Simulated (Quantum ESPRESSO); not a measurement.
# GaN under biaxial strain, [001] free

How do the gap, the valleys and the masses of GaN change in a film strained to its substrate, grown along [001]? The cell was relaxed beforehand at this level; its volume lies 4.1 % over that of the starting entry.

Main program and level: Quantum ESPRESSO 7.5; DFT PBE, spin-orbit coupling, plane waves, PseudoDojo fully relativistic norm-conserving pseudopotentials, table fr-pbe-0.4-standard.

The database entry behind the starting cell differs from later determinations by our own check (about 0.3 % short, ideal inner coordinate), so it need not match the best structure at ambient conditions.

## Step 1: The structure

Symmetry: P6_3mc, No. 186, hexagonal system. The conventional cell has a = 3.220 Å, b = 3.220 Å, c = 5.245 Å, α = 90.00°, β = 90.00°, γ = 120.00°. Ga has 4 N at 1.97 to 1.98 Å nearest. N has 4 Ga at 1.97 to 1.98 Å nearest. Farther neighbours and most contacts between anions are not listed.

## Step 2: Ground state

The ground state of the cell from which the strained cells are made.

The input, scf.in:

```
 &control
    calculation='scf',
    prefix='x',
    outdir='./tmp',
    pseudo_dir='./pseudo',
    tprnfor=.true.,
    tstress=.true.,
 /
 &system
    ibrav=0,
    nat=4,
    ntyp=2,
    ecutwfc=84.0,
    occupations='fixed',
    nbnd=40,
    noncolin=.true.,
    lspinorb=.true.,
 /
 &electrons
    conv_thr=1.0d-12,
    mixing_beta=0.7,
    electron_maxstep=100,
 /
ATOMIC_SPECIES
 Ga     69.7230  Ga.upf
 N      14.0070  N.upf
CELL_PARAMETERS angstrom
     3.219834164    0.000000000    0.000000000
    -1.609917082    2.788458182    0.000000000
     0.000000000    0.000000000    5.244850814
ATOMIC_POSITIONS crystal
 Ga     0.333333333   0.666666667  -0.000867547
 Ga     0.666666667   0.333333333   0.499132453
 N      0.333333333   0.666666667   0.375867547
 N      0.666666667   0.333333333   0.875867547
K_POINTS automatic
 9 9 4 0 0 0
```

Command:

```sh
$ OMP_NUM_THREADS=1 mpirun -n 4 pw.x -nk 4 -in scf.in > scf.out
```

The program printed:

```text
Program PWSCF v.7.5

     This program is part of the open-source Quantum ESPRESSO suite
     for quantum simulation of materials; please cite
         "P. Giannozzi et al., J. Phys.:Condens. Matter 21 395502 (2009);
         "P. Giannozzi et al., J. Phys.:Condens. Matter 29 465901 (2017);
         "P. Giannozzi et al., J. Chem. Phys. 152 154105 (2020);
     in publications or presentations arising from this work. More details at

     Message from routine setup:
[...]
SCF correction compared to forces is large: reduce conv_thr to get better values

     Computing stress (Cartesian axis) and pressure

          total   stress  (Ry/bohr**3)                   (kbar)     P=        0.21
   0.00000139   0.00000000   0.00000000            0.20        0.00        0.00
  -0.00000000   0.00000139   0.00000000           -0.00        0.20        0.00
   0.00000000   0.00000000   0.00000157            0.00        0.00        0.23

     Writing all to output data dir ./tmp/x.save/ :
     XML data file, charge density, pseudopotentials, collected wavefunctions

   JOB DONE.
[key lines of the parts left out:]
!    total energy              =    -347.47377303 Ry
convergence has been achieved in  20 iterations
```

It took 1.7 min on 4 MPI ranks of Arm Neoverse V1, shared host; peak memory 0.19 GiB; 6.9 min of CPU time.

A gap read on the k-mesh alone can miss the band edges.

This step gave:

- free energy: -4727.6215 eV
- energy per atom: -1181.9054 eV
- volume per atom: 11.77 Å³
- pressure: 0.021 GPa
- gap on the ground-state mesh: 1.736 eV

At this level the gap is 1.74 eV on the k-mesh of the self-consistent run, which can miss the band edges.

## Step 3: Cell, strain +0 %

The unstrained member of the series.

The input, relax.in:

```
 &control
    calculation='relax',
    prefix='x',
    outdir='./tmp',
    pseudo_dir='./pseudo',
    tprnfor=.true.,
    tstress=.true.,
    forc_conv_thr=1.5d-04,
    etot_conv_thr=1.0d-06,
    nstep=40,
 /
 &system
    ibrav=0,
    nat=4,
    ntyp=2,
    ecutwfc=84.0,
    occupations='smearing',
    smearing='gaussian',
    degauss=0.001,
    noncolin=.true.,
    lspinorb=.true.,
 /
 &electrons
    conv_thr=1.0d-10,
    mixing_beta=0.7,
    electron_maxstep=100,
 /
 &ions
 /
ATOMIC_SPECIES
 Ga     69.7230  Ga.upf
 N      14.0070  N.upf
CELL_PARAMETERS angstrom
     3.219834164    0.000000000    0.000000000
    -1.609917082    2.788458182    0.000000000
     0.000000000    0.000000000    5.245154041
ATOMIC_POSITIONS crystal
 Ga     0.333333333   0.666666667  -0.000867547
 Ga     0.666666667   0.333333333   0.499132453
 N      0.333333333   0.666666667   0.375867547
 N      0.666666667   0.333333333   0.875867547
K_POINTS automatic
 9 9 4 0 0 0
```

Command:

```sh
$ OMP_NUM_THREADS=1 mpirun -n 4 pw.x -nk 4 -in relax.in > relax.out
```

The program printed:

```text
[banner, memory and clock lines left out]
Program PWSCF v.7.5

     Message from routine setup:
     using ibrav=0 with symmetry is DISCOURAGED, use correct ibrav instead

     G-vector sticks info

     bravais-lattice index     =            0
     lattice parameter (alat)  =       6.0846  a.u.
     unit-cell volume          =     317.7990 (a.u.)^3
     number of atoms/cell      =            4
     number of atomic types    =            2
[...]
End of BFGS Geometry Optimization

     Final energy             =    -347.4737730619 Ry
Begin final coordinates

ATOMIC_POSITIONS (crystal)
Ga               0.3333333330        0.6666666670       -0.0008675470
Ga               0.6666666670        0.3333333330        0.4991324530
N                0.3333333330        0.6666666670        0.3758675470
N                0.6666666670        0.3333333330        0.8758675470
End final coordinates

     XML data file, charge density, pseudopotentials, collected wavefunctions
[key lines of the parts left out:]
!    total energy              =    -347.47377306 Ry
the Fermi energy is    10.3349 ev
convergence has been achieved in  14 iterations
```

It took 85 s on 4 MPI ranks; peak memory 0.2 GiB; 5.7 min of CPU time.

Hardly anything moved in the relaxation; the energy changed by under 0.2 meV an atom.

The pressure is 0.01 GPa.

## Step 4: Band edges, strain +0 %

Central differences along 13 directions give the curvature at each extremum. Two step lengths are used, which the caption names.

The input, bands.in:

```
 &control
  verbosity = 'high'
    calculation='bands',
    prefix='x',
    outdir='./tmp',
    pseudo_dir='./pseudo',
 /
 &system
  nbnd = 56
    ibrav=0,
    nat=4,
    ntyp=2,
    ecutwfc=84.0,
    occupations='smearing',
    smearing='gaussian',
    degauss=0.001,
    noncolin=.true.,
    lspinorb=.true.,
 /
 &electrons
  diago_full_acc = .true.
  diago_thr_init = 1.0d-9
    conv_thr=1.0d-10,
    mixing_beta=0.7,
    electron_maxstep=100,
 /
 ATOMIC_SPECIES
 Ga     69.7230  Ga.upf
 N      14.0070  N.upf
CELL_PARAMETERS angstrom
     3.219834164    0.000000000    0.000000000
    -1.609917082    2.788458182    0.000000000
     0.000000000    0.000000000    5.245154041
ATOMIC_POSITIONS crystal
 Ga     0.333333333   0.666666667  -0.000867547
 Ga     0.666666667   0.333333333   0.499132453
 N      0.333333333   0.666666667   0.375867547
 N      0.666666667   0.333333333   0.875867547
K_POINTS crystal
 106
   0.000000000  0.000000000  0.000000000 1
   0.004099620 -0.002049810  0.000000000 1
   0.000000000  0.003550375  0.000000000 1
   0.000000000  0.000000000  0.006678338 1
   0.002898869  0.001061060  0.000000000 1
   0.002898869 -0.003959929  0.000000000 1
   0.002898869 -0.001449435  0.004722298 1
   0.002898869 -0.001449435 -0.004722298 1
      [... 98 more points cut here ...]
```

Command:

```sh
$ OMP_NUM_THREADS=1 mpirun -n 4 pw.x -nk 4 -in bands.in > bands.out
```

The program printed:

```text
[banner, memory and clock lines left out]
Program PWSCF v.7.5

     Atomic positions and unit cell read from directory:
     ./tmp/x.save/

     Message from routine setup:
     using ibrav=0 with symmetry is DISCOURAGED, use correct ibrav instead

     G-vector sticks info

     bravais-lattice index     =            0
     lattice parameter (alat)  =       6.0846  a.u.
     unit-cell volume          =     317.7990 (a.u.)^3
     number of atoms/cell      =            4
     number of atomic types    =            2
     number of electrons       =        36.00
[...]
k = 0.0041-0.0000 0.0000 (  4071 PWs)   bands (ev):

[...]
k = 0.0000 0.0041 0.0000 (  4071 PWs)   bands (ev):

[...]
k = 0.0000 0.0000 0.0041 (  4067 PWs)   bands (ev):

[...]
[... levels at further points cut ...]
          k = 0.0089-0.0089-0.0089 (  4080 PWs)   bands (ev):

[...]
19.1791  19.1803  19.7998  19.8007  20.0166  20.0166  20.7412  20.7424
    21.5796  21.5815  21.7605  21.7606  24.6073  24.6120  25.6565  25.6592

     XML data file, pseudopotentials, collected wavefunctions
```

Run time: 2.1 min. Hardware: 4 MPI ranks; peak memory 0.1 GiB; 8.4 min of CPU time.

Principal masses from central differences at 0.008 and 0.03 1/Å; none where several bands meet, where no mass tensor could be fitted or where the gap at the point is too small for a parabola; 0.04 and 0.08 1/Å away from Γ, extrapolated to zero step, since the plane-wave count jumps with k; none for the valence maximum, since another band lies close below it and the curvature changes within a few kT or between the two step lengths. Band extrema:

```
      band  point  k1  k2  k3  valleys in the zone  degeneracy  E - E_VBM (eV)  direct gap there (eV)  m1 (m_e)  m2 (m_e)  m3 (m_e)  DOS mass of one valley (m_e)  conductivity mass (m_e)  non-parabolicity (1/eV)
conduction      Γ   0   0   0                    1           2           1.735                  1.735     0.146     0.162     0.162                         0.156                    0.156                        -
   valence      Γ   0   0   0                    1           2               0                  1.735         -         -         -                             -                        -                        -
```

The gap is 1.735 eV.

## Step 5: Cell, strain -0.5 %

The strain in the plane is imposed. The free axis is adjusted in a few runs until its stress vanishes, with the ions relaxed where symmetry leaves them free; the last run is shown.

The cell differs from the one that the last finished run ended in (a 3.220 → 3.204 Å, b 3.220 → 3.204 Å, c 5.245 → 5.257 Å).

relax.in, as its differences from that of step 3:

```diff
@@ -33,5 +33,5 @@
 CELL_PARAMETERS angstrom
-     3.219834164    0.000000000    0.000000000
-    -1.609917082    2.788458182    0.000000000
-     0.000000000    0.000000000    5.245154041
+     3.203734993    0.000000000    0.000000000
+    -1.601867496    2.774515891    0.000000000
+     0.000000000    0.000000000    5.257196207
 ATOMIC_POSITIONS crystal
```

Command:

```sh
$ OMP_NUM_THREADS=1 mpirun -n 4 pw.x -nk 4 -in relax.in > relax.out
```

The program printed:

```text
[banner, memory and clock lines left out]
Program PWSCF v.7.5

     Message from routine setup:
     using ibrav=0 with symmetry is DISCOURAGED, use correct ibrav instead

     G-vector sticks info

     bravais-lattice index     =            0
     lattice parameter (alat)  =       6.0542  a.u.
     unit-cell volume          =     315.3513 (a.u.)^3
     number of atoms/cell      =            4
     number of atomic types    =            2
[...]
(criteria: energy <  1.0E-06 Ry, force <  1.5E-04 Ry/Bohr)

     End of BFGS Geometry Optimization

     Final energy             =    -347.4735494505 Ry

     File ./tmp/x.bfgs deleted, as requested
Begin final coordinates

ATOMIC_POSITIONS (crystal)
[...]
N                0.3333333330        0.6666666670        0.3752813163
N                0.6666666670        0.3333333330        0.8752813163
End final coordinates

     XML data file, charge density, pseudopotentials, collected wavefunctions
[key lines of the parts left out:]
!    total energy              =    -347.47354945 Ry
the Fermi energy is    10.4957 ev
convergence has been achieved in   5 iterations
```

Elapsed: 3.5 min, on 4 MPI ranks; peak memory 0.2 GiB; 14 min of CPU time.

Hardly anything moved in the relaxation; the energy changed by under 0.2 meV an atom.

With a free strain of +0.24 %, built into this cell, the stress on the free axis is gone.

## Step 6: Band edges, strain -0.5 %

The input, bands.in:

```
 &control
  verbosity = 'high'
    calculation='bands',
    prefix='x',
    outdir='./tmp',
    pseudo_dir='./pseudo',
 /
 &system
  nbnd = 56
    ibrav=0,
    nat=4,
    ntyp=2,
    ecutwfc=84.0,
    occupations='smearing',
    smearing='gaussian',
    degauss=0.001,
    noncolin=.true.,
    lspinorb=.true.,
 /
 &electrons
  diago_full_acc = .true.
  diago_thr_init = 1.0d-9
    conv_thr=1.0d-10,
    mixing_beta=0.7,
    electron_maxstep=100,
 /
 ATOMIC_SPECIES
 Ga     69.7230  Ga.upf
 N      14.0070  N.upf
CELL_PARAMETERS angstrom
     3.203734993    0.000000000    0.000000000
    -1.601867496    2.774515891    0.000000000
     0.000000000    0.000000000    5.257196207
ATOMIC_POSITIONS crystal
 Ga     0.333333333   0.666666667  -0.000281316
 Ga     0.666666667   0.333333333   0.499718684
 N      0.333333333   0.666666667   0.375281316
 N      0.666666667   0.333333333   0.875281316
K_POINTS crystal
 106
   0.000000000  0.000000000  0.000000000 1
   0.004079122 -0.002039561  0.000000000 1
   0.000000000  0.003532623  0.000000000 1
   0.000000000  0.000000000  0.006693670 1
   0.002884375  0.001055754  0.000000000 1
   0.002884375 -0.003940129  0.000000000 1
   0.002884375 -0.001442187  0.004733140 1
   0.002884375 -0.001442187 -0.004733140 1
      [... 98 more points cut here ...]
```

Command:

```sh
$ OMP_NUM_THREADS=1 mpirun -n 4 pw.x -nk 4 -in bands.in > bands.out
```

The program printed:

```text
[banner, memory and clock lines left out]
Program PWSCF v.7.5

     Atomic positions and unit cell read from directory:
     ./tmp/x.save/

     Message from routine setup:
     using ibrav=0 with symmetry is DISCOURAGED, use correct ibrav instead

     G-vector sticks info

     bravais-lattice index     =            0
     lattice parameter (alat)  =       6.0542  a.u.
     unit-cell volume          =     315.3513 (a.u.)^3
     number of atoms/cell      =            4
     number of atomic types    =            2
     number of electrons       =        36.00
[...]
k = 0.0041-0.0000 0.0000 (  4043 PWs)   bands (ev):

[...]
k = 0.0000 0.0041 0.0000 (  4043 PWs)   bands (ev):

[...]
k = 0.0000 0.0000 0.0041 (  4043 PWs)   bands (ev):

[...]
[... levels at further points cut ...]
          k = 0.0088-0.0088-0.0088 (  4050 PWs)   bands (ev):

[...]
19.2889  19.2901  20.0238  20.0239  20.2471  20.2471  20.8049  20.8072
    21.8013  21.8032  21.9838  21.9838  24.8362  24.8411  25.8674  25.8702

     XML data file, pseudopotentials, collected wavefunctions
```

The job ended after 2.1 min (4 MPI ranks; peak memory 0.18 GiB; 8.5 min of CPU time).

Principal masses from central differences at 0.008 and 0.03 1/Å; none where several bands meet, where no mass tensor could be fitted or where the gap at the point is too small for a parabola; 0.04 and 0.08 1/Å away from Γ, extrapolated to zero step, since the plane-wave count jumps with k; none for the valence maximum, since another band lies close below it and the curvature changes within a few kT or between the two step lengths. Band extrema:

```
      band  point  k1  k2  k3  valleys in the zone  degeneracy  E - E_VBM (eV)  direct gap there (eV)  m1 (m_e)  m2 (m_e)  m3 (m_e)  DOS mass of one valley (m_e)  conductivity mass (m_e)  non-parabolicity (1/eV)
conduction      Γ   0   0   0                    1           2           1.761                  1.761     0.147     0.166     0.166                         0.159                    0.159                        -
   valence      Γ   0   0   0                    1           2               0                  1.761         -         -         -                             -                        -                        -
```

The gap is 1.761 eV, +26 meV against the first member of the series.

## Step 7: Cell, strain +0.5 %

The cell differs from the one that the last finished run ended in (a 3.204 → 3.236 Å, b 3.204 → 3.236 Å, c 5.257 → 5.233 Å).

relax.in, as its differences from that of step 5:

```diff
@@ -33,5 +33,5 @@
 CELL_PARAMETERS angstrom
-     3.203734993    0.000000000    0.000000000
-    -1.601867496    2.774515891    0.000000000
-     0.000000000    0.000000000    5.257196207
+     3.235933335    0.000000000    0.000000000
+    -1.617966667    2.802400473    0.000000000
+     0.000000000    0.000000000    5.233244084
 ATOMIC_POSITIONS crystal
```

Command:

```sh
$ OMP_NUM_THREADS=1 mpirun -n 4 pw.x -nk 4 -in relax.in > relax.out
```

The program printed:

```text
[banner, memory and clock lines left out]
Program PWSCF v.7.5

     Message from routine setup:
     using ibrav=0 with symmetry is DISCOURAGED, use correct ibrav instead

     G-vector sticks info

     bravais-lattice index     =            0
     lattice parameter (alat)  =       6.1150  a.u.
     unit-cell volume          =     320.2561 (a.u.)^3
     number of atoms/cell      =            4
     number of atomic types    =            2
[...]
(criteria: energy <  1.0E-06 Ry, force <  1.5E-04 Ry/Bohr)

     End of BFGS Geometry Optimization

     Final energy             =    -347.4735653505 Ry

     File ./tmp/x.bfgs deleted, as requested
Begin final coordinates

ATOMIC_POSITIONS (crystal)
[...]
N                0.3333333330        0.6666666670        0.3764236440
N                0.6666666670        0.3333333330        0.8764236440
End final coordinates

     XML data file, charge density, pseudopotentials, collected wavefunctions
[key lines of the parts left out:]
!    total energy              =    -347.47356535 Ry
the Fermi energy is    10.1745 ev
convergence has been achieved in   5 iterations
```

Elapsed: 3.5 min, on 4 MPI ranks; peak memory 0.2 GiB; 14 min of CPU time.

Hardly anything moved in the relaxation; the energy changed by under 0.2 meV an atom.

With a free strain of -0.22 %, built into this cell, the stress on the free axis is gone.

## Step 8: Band edges, strain +0.5 %

The input, bands.in:

```
 &control
  verbosity = 'high'
    calculation='bands',
    prefix='x',
    outdir='./tmp',
    pseudo_dir='./pseudo',
 /
 &system
  nbnd = 56
    ibrav=0,
    nat=4,
    ntyp=2,
    ecutwfc=84.0,
    occupations='smearing',
    smearing='gaussian',
    degauss=0.001,
    noncolin=.true.,
    lspinorb=.true.,
 /
 &electrons
  diago_full_acc = .true.
  diago_thr_init = 1.0d-9
    conv_thr=1.0d-10,
    mixing_beta=0.7,
    electron_maxstep=100,
 /
 ATOMIC_SPECIES
 Ga     69.7230  Ga.upf
 N      14.0070  N.upf
CELL_PARAMETERS angstrom
     3.235933335    0.000000000    0.000000000
    -1.617966667    2.802400473    0.000000000
     0.000000000    0.000000000    5.233244084
ATOMIC_POSITIONS crystal
 Ga     0.333333333   0.666666667  -0.001423644
 Ga     0.666666667   0.333333333   0.498576356
 N      0.333333333   0.666666667   0.376423644
 N      0.666666667   0.333333333   0.876423644
K_POINTS crystal
 106
   0.000000000  0.000000000  0.000000000 1
   0.004120118 -0.002060059  0.000000000 1
   0.000000000  0.003568127  0.000000000 1
   0.000000000  0.000000000  0.006663173 1
   0.002913364  0.001066365  0.000000000 1
   0.002913364 -0.003979729  0.000000000 1
   0.002913364 -0.001456682  0.004711575 1
   0.002913364 -0.001456682 -0.004711575 1
      [... 98 more points cut here ...]
```

Command:

```sh
$ OMP_NUM_THREADS=1 mpirun -n 4 pw.x -nk 4 -in bands.in > bands.out
```

The program printed:

```text
[banner, memory and clock lines left out]
Program PWSCF v.7.5

     Atomic positions and unit cell read from directory:
     ./tmp/x.save/

     Message from routine setup:
     using ibrav=0 with symmetry is DISCOURAGED, use correct ibrav instead

     G-vector sticks info

     bravais-lattice index     =            0
     lattice parameter (alat)  =       6.1150  a.u.
     unit-cell volume          =     320.2561 (a.u.)^3
     number of atoms/cell      =            4
     number of atomic types    =            2
     number of electrons       =        36.00
[...]
k = 0.0041-0.0000 0.0000 (  4155 PWs)   bands (ev):

[...]
k = 0.0000 0.0041 0.0000 (  4153 PWs)   bands (ev):

[...]
k = 0.0000 0.0000 0.0041 (  4157 PWs)   bands (ev):

[...]
[... levels at further points cut ...]
          k = 0.0089-0.0089-0.0089 (  4148 PWs)   bands (ev):

[...]
19.0699  19.0712  19.5780  19.5796  19.7898  19.7898  20.6824  20.6826
    21.3616  21.3636  21.5411  21.5412  24.3799  24.3843  25.4479  25.4506

     XML data file, pseudopotentials, collected wavefunctions
```

Elapsed: 2.1 min, on 4 MPI ranks; peak memory 0.19 GiB.

Principal masses from central differences at 0.008 and 0.03 1/Å; none where several bands meet, where no mass tensor could be fitted or where the gap at the point is too small for a parabola; 0.04 and 0.08 1/Å away from Γ, extrapolated to zero step, since the plane-wave count jumps with k; none for the valence maximum, since another band lies close below it and the curvature changes within a few kT or between the two step lengths. Band extrema:

```
      band  point  k1  k2  k3  valleys in the zone  degeneracy  E - E_VBM (eV)  direct gap there (eV)  m1 (m_e)  m2 (m_e)  m3 (m_e)  DOS mass of one valley (m_e)  conductivity mass (m_e)  non-parabolicity (1/eV)
conduction      Γ   0   0   0                    1           2             1.7                    1.7     0.144     0.158     0.158                         0.153                    0.153                        -
   valence      Γ   0   0   0                    1           2               0                    1.7         -         -         -                             -                        -                        -
```

The gap is 1.700 eV, -35 meV against the first member of the series.

(Part 1 of 3 ends here.)

[Launcher and loader lines and one remark on files are left out of these logs.]

[Logs are printed without paths, hosts, clocks, repeated set-up lines and the standing remarks that a program may print on its own settings, such as how far it seeks lower states.]

[Hosts, paths, dates, database ids (printed as entryN), source tags and the programs' standing remarks are cut or masked in the printed files.]
